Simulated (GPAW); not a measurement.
# Plasmon energy and dispersion in body-centred tetragonal antimony from three momentum transfers

## What is wanted

An electron energy-loss spectrometer collects a range of scattering angles, and the plasmon peak moves with the momentum transfer q. To read the peak as a measure of valence-electron density, one needs its long-wave energy and its rate of rise with q².

This memo extracts both for antimony in the body-centred tetragonal structure with one atom in the primitive cell, not the common rhombohedral form. The input is three computed loss spectra along one reciprocal axis. A fourth momentum transfer is withheld as a test. The starting structure of one or more of the runs came from the Crystallography Open Database.

The five valence electrons in the cell are an odd number, so without magnetic order a band is partly filled and the crystal is a metal. That makes the free-electron gas a reasonable first model, though it knows nothing of the bands or the crystal axes.

## From the dielectric function to a straight line

The loss function, −Im(1/ε), peaks near the zero of the longitudinal ε(q, ω). For a uniform gas of density n, with E = ħω, the Lindhard function is an average over the filled Fermi sphere:

ε = 1 − (4π/q²)(e²/4πε₀) n ⟨2Δ/(E² − Δ²)⟩

Here Δ is the energy an electron of wavevector **k** gains on taking up **q**:

Δ = A + B, A = ħ²**k**·**q**/m₀, B = ħ²q²/2m₀

For Δ well below E, the fraction is expanded:

2Δ/(E² − Δ²) = (2/E²)(Δ + Δ³/E² + Δ⁵/E⁴ + …)

Odd powers of A average to zero. The even ones need two radial integrals and two angular averages:

⟨k²⟩ = ∫₀^(k_F) k⁴ dk / ∫₀^(k_F) k² dk = (3/5)k_F², ⟨cos²θ⟩ = 1/3

⟨k⁴⟩ = ∫₀^(k_F) k⁶ dk / ∫₀^(k_F) k² dk = (3/7)k_F⁴, ⟨cos⁴θ⟩ = 1/5

With W = ħqv_F this gives ⟨A²⟩ = W²/5 and ⟨A⁴⟩ = 3W⁴/35. To the order needed,

⟨Δ⟩ = B, ⟨Δ³⟩ = (3/5)BW² + B³, ⟨Δ⁵⟩ = (3/7)BW⁴

ε = 1 − (E_p²/E²)[1 + (3/5)W²/E² + B²/E² + (3/7)W⁴/E⁴ + …]

E_p² = 4πn (e²/4πε₀)(ħ²/m₀)

Setting ε = 0 and solving by iteration through q⁴,

E² = E_p² + (3/5)W² + B² + (12/175)W⁴/E_p²

The square root is then expanded, with W² = 4E_F B:

E = E_p + 2αB + (B²/2E_p)[1 − (12/35)(E_F/E_p)²], α = (3/5)E_F/E_p

The working model drops the last term. What remains is a straight line in X = q²:

E = E₀ + bX, b = 2α(ħ²/2m₀)

In the gas E₀ = E_p; in the crystal E₀ and b are fitted. Filling the sphere with two spins per state gives k_F³ = 3π²n, so the density also fixes the Fermi energy:

E_F = (ħ²/2m₀)(3π²n)^(2/3)

The mode is damped once it can excite single electron-hole pairs, whose largest energy is W + B. Neglecting B and the plasmon's own rise, which act in opposite directions, the limit is W = E_p:

q_c = E_p/[2√(E_F ħ²/2m₀)]

## The fit

| quantity | symbol | value | unit | origin |
| --- | --- | --- | --- | --- |
| valence s and p electrons in the cell | N_e | 5 | – | from the formula |
| volume of the cell | V | 22.47 | Å³ | from the cell |
| withheld momentum transfer | q^* | 1.033 | 1/Å | setting of the series |

Constants: ħ^2/2m_0 = 3.81 eV Å²; e^2/4πε_0 = 14.4 eV Å.

Fitted rows; E is the centre of the peak above half height, weighted with the square of the loss, after smoothing with a Gaussian of 0.7 eV; u = q² less its mean, w = E less its mean; the sums of the last two columns are S_xx and S_xy (computed: GPAW 26.7.0, DFT, LDA, plane-wave PAW (GPAW data sets), scalar-relativistic, linear-response TDDFT, finite momentum transfer):

| q (1/Å) | width at half height (eV) | q² (1/Å²) | E (eV) | u | w | u² | u·w |
| --- | --- | --- | --- | --- | --- | --- | --- |
| 0.148 | 3.4 | 0.0219 | 17.39 | −0.13043 | −0.640 | 0.017012 | 0.08348 |
| 0.295 | 3.6 | 0.0870 | 17.70 | −0.06533 | −0.330 | 0.004268 | 0.02156 |
| 0.590 | 3.7 | 0.3481 | 19.00 | 0.19577 | 0.970 | 0.038326 | 0.18990 |
| sum |  | 0.4570 | 54.09 |  |  | 0.059606 | 0.29494 |
| mean |  | 0.15233 | 18.030 |  |  |  |  |

Least squares gives the slope as the ratio of the two sums, and the line passes through the means:

b = S_xy/S_xx = 0.29494/0.059606 = 4.95 eV Å²

E₀ = 18.030 − 4.95 × 0.15233 = 17.276 eV

α = b/(2ħ²/2m₀) = 4.95/(2 × 3.8100) = 0.650

Residuals of the line, E less (intercept + slope × q²) (arithmetic):

| q² | E | line | residual |
| --- | --- | --- | --- |
| 0.0219 | 17.39 | 17.384 | 0.006 |
| 0.0870 | 17.70 | 17.707 | −0.007 |
| 0.3481 | 19.00 | 18.999 | 0.001 |

The scatter is the root of the summed squared residuals over n − 2 = 1, taken before the residuals are rounded to the table's last digit:

s = 0.0087 eV

The rounded residuals give about 0.009 eV. This is hardly more than the rounding of the peak energies, and with one degree of freedom it cannot separate curvature from noise.

## The free-electron values

With n = N_e/V,

E_p = √(4π × 14.400 × 2 × 3.8100 × 5/22.47) = 17.52 eV

E_F = 3.8100 × (3π² × 5/22.47)^(2/3) = 13.39 eV

α_RPA = 0.6 × 13.39/17.52 = 0.459

q_c = 17.52/(2√(13.39 × 3.8100)) = 1.23 Å⁻¹

The withheld q lies below this cutoff. A further computed spectrum at 1.476 Å⁻¹ lies above it, where the peak is damped, and is left out.

## The withheld momentum transfer

X* = 1.033² = 1.067 Å⁻²

The fitted line gives

E* = 17.276 + 4.95 × 1.067 = 22.56 eV

Keeping the fitted intercept but using the free-electron slope gives

E*_RPA = 17.276 + 2 × 0.459 × 3.8100 × 1.067 = 21.01 eV

If the rows had independent errors of size s, the variances of the new row, the mean and the slope would add:

σ_pred = s√[1 + 1/n + (X* − X̄)²/S_xx]

σ_pred = 0.0087 × √[1 + 1/3 + (1.067 − 0.15233)²/0.059606] = 0.034 eV

| step | symbol | value | unit |
| --- | --- | --- | --- |
| slope | b | 4.95 | eV Å² |
| long-wave plasmon energy, the intercept | E_0 | 17.276 | eV |
| scatter about the line | s | 0.0087 | eV |
| dispersion coefficient | α | 0.650 | – |
| free-electron plasmon energy | E_p | 17.52 | eV |
| free-electron Fermi energy | E_F | 13.39 | eV |
| free-electron dispersion coefficient | α_RPA | 0.459 | – |
| estimate of the cutoff wavevector | q_c | 1.23 | 1/Å |
| q² of the withheld row | X^* | 1.067 | 1/Å² |
| predicted peak, fitted line | E^* | 22.56 | eV |
| predicted peak, fitted intercept with the free-electron slope | E^*_RPA | 21.01 | eV |
| standard error of a prediction at the withheld row | σ_pred | 0.034 | eV |

| quantity | model | reference value | unit | model less reference |
| --- | --- | --- | --- | --- |
| peak at the withheld q, fitted line | 22.56 | 22.18 (a) | eV | +0.38 |
| the same, free-electron slope | 21.01 | 22.18 (a) | eV | −1.2 |
| free-electron plasmon energy, against the intercept | 17.52 | 17.28 (b) | eV | +0.24 (+1.4 %) |
| free-electron α, against the fitted one | 0.459 | 0.650 (b) | – | −0.191 (−29 %) |

(a) Full calculation of the withheld momentum transfer, by GPAW 26.7.0, DFT, LDA, plane-wave PAW (GPAW data sets), scalar-relativistic, linear-response TDDFT, finite momentum transfer.

(b) The fit above.

## How far the numbers can be trusted

**The extrapolation.** The fitted line ends 0.38 eV too high, about eleven times σ_pred. That yardstick is too short, because s measures only how well three deterministic results lie on a line. The peaks are more than 3 eV wide, and their centres are uncertain by a tenth of an eV or so. The square root in σ_pred is about 4, so independent errors of that size would grow to some 0.4 eV at the withheld row. The miss is about as large as this rough doubt, so it does not by itself prove that the dispersion bends.

The three rows could not have revealed a bend of this size either. A term cX² departs from the chord through the outer rows by c(X − X₁)(X − X₃). This is roughly 0.75c at the withheld row but only −0.017c at the middle one, so a miss of 0.38 eV corresponds to about 0.01 eV there.

**The free-electron slope.** This estimate is 1.2 eV too low, which is outside that doubt. The dropped q⁴ term is positive for the gas and amounts to roughly 0.4 eV here, so restoring it would close only about a third of the gap. The main fault is a slope that is too small: the free-electron α is 29 % below the fitted one, while a tenth of an eV in the peak centres changes α by only about 0.05. Band structure is the likely cause, but this is a conjecture, since its contribution is not separated here.

**The long-wave energy.** The free-electron value is 1.4 % above the intercept. Transitions between valence bands tend to raise the plasmon and core polarisation to lower it; the two are either small or nearly cancel. The close match therefore supports the count of five electrons, but does not show that the bands are free-electron-like.

**Values for use.** Along this axis the computed long-wave energy is 17.3 eV, with a doubt of about 0.1 eV, and α is 0.65 ± 0.05. At q = 1.033 Å⁻¹ the directly computed 22.18 eV should replace the extrapolated value. Spectra between 0.590 and 1.033 Å⁻¹ on a denser k mesh would show whether the dispersion really bends.

These doubts do not cover the step to a real sample. The reference is itself a random-phase calculation, and an exchange-correlation kernel would lower its dispersion. The tetragonal crystal also needs a second direction of q. A momentum-resolved loss measurement on an oriented crystal of this phase, at known density, would test both points.

Wall times in the study that this comes from, which may hold more runs than are used here (GPAW, LDA, Sb, 1 atom, cutoff 500 eV), on shared hosts:

| run | k-mesh | local-field cutoff | hardware | wall time |
| --- | --- | --- | --- | --- |
| SCF | 10×10×10 | – | 1 thread of Arm Neoverse N1 | 20 s |
| states at fixed density | 20×20×20 | – | 1 thread of Arm Neoverse V2 | 2.7 min |
| loss spectrum | 20×20×20 | 50 eV | 1 thread of Arm Neoverse V2 | 3 min |

Each time is that of one step. Some steps read the files of earlier runs, which need not all be listed here.
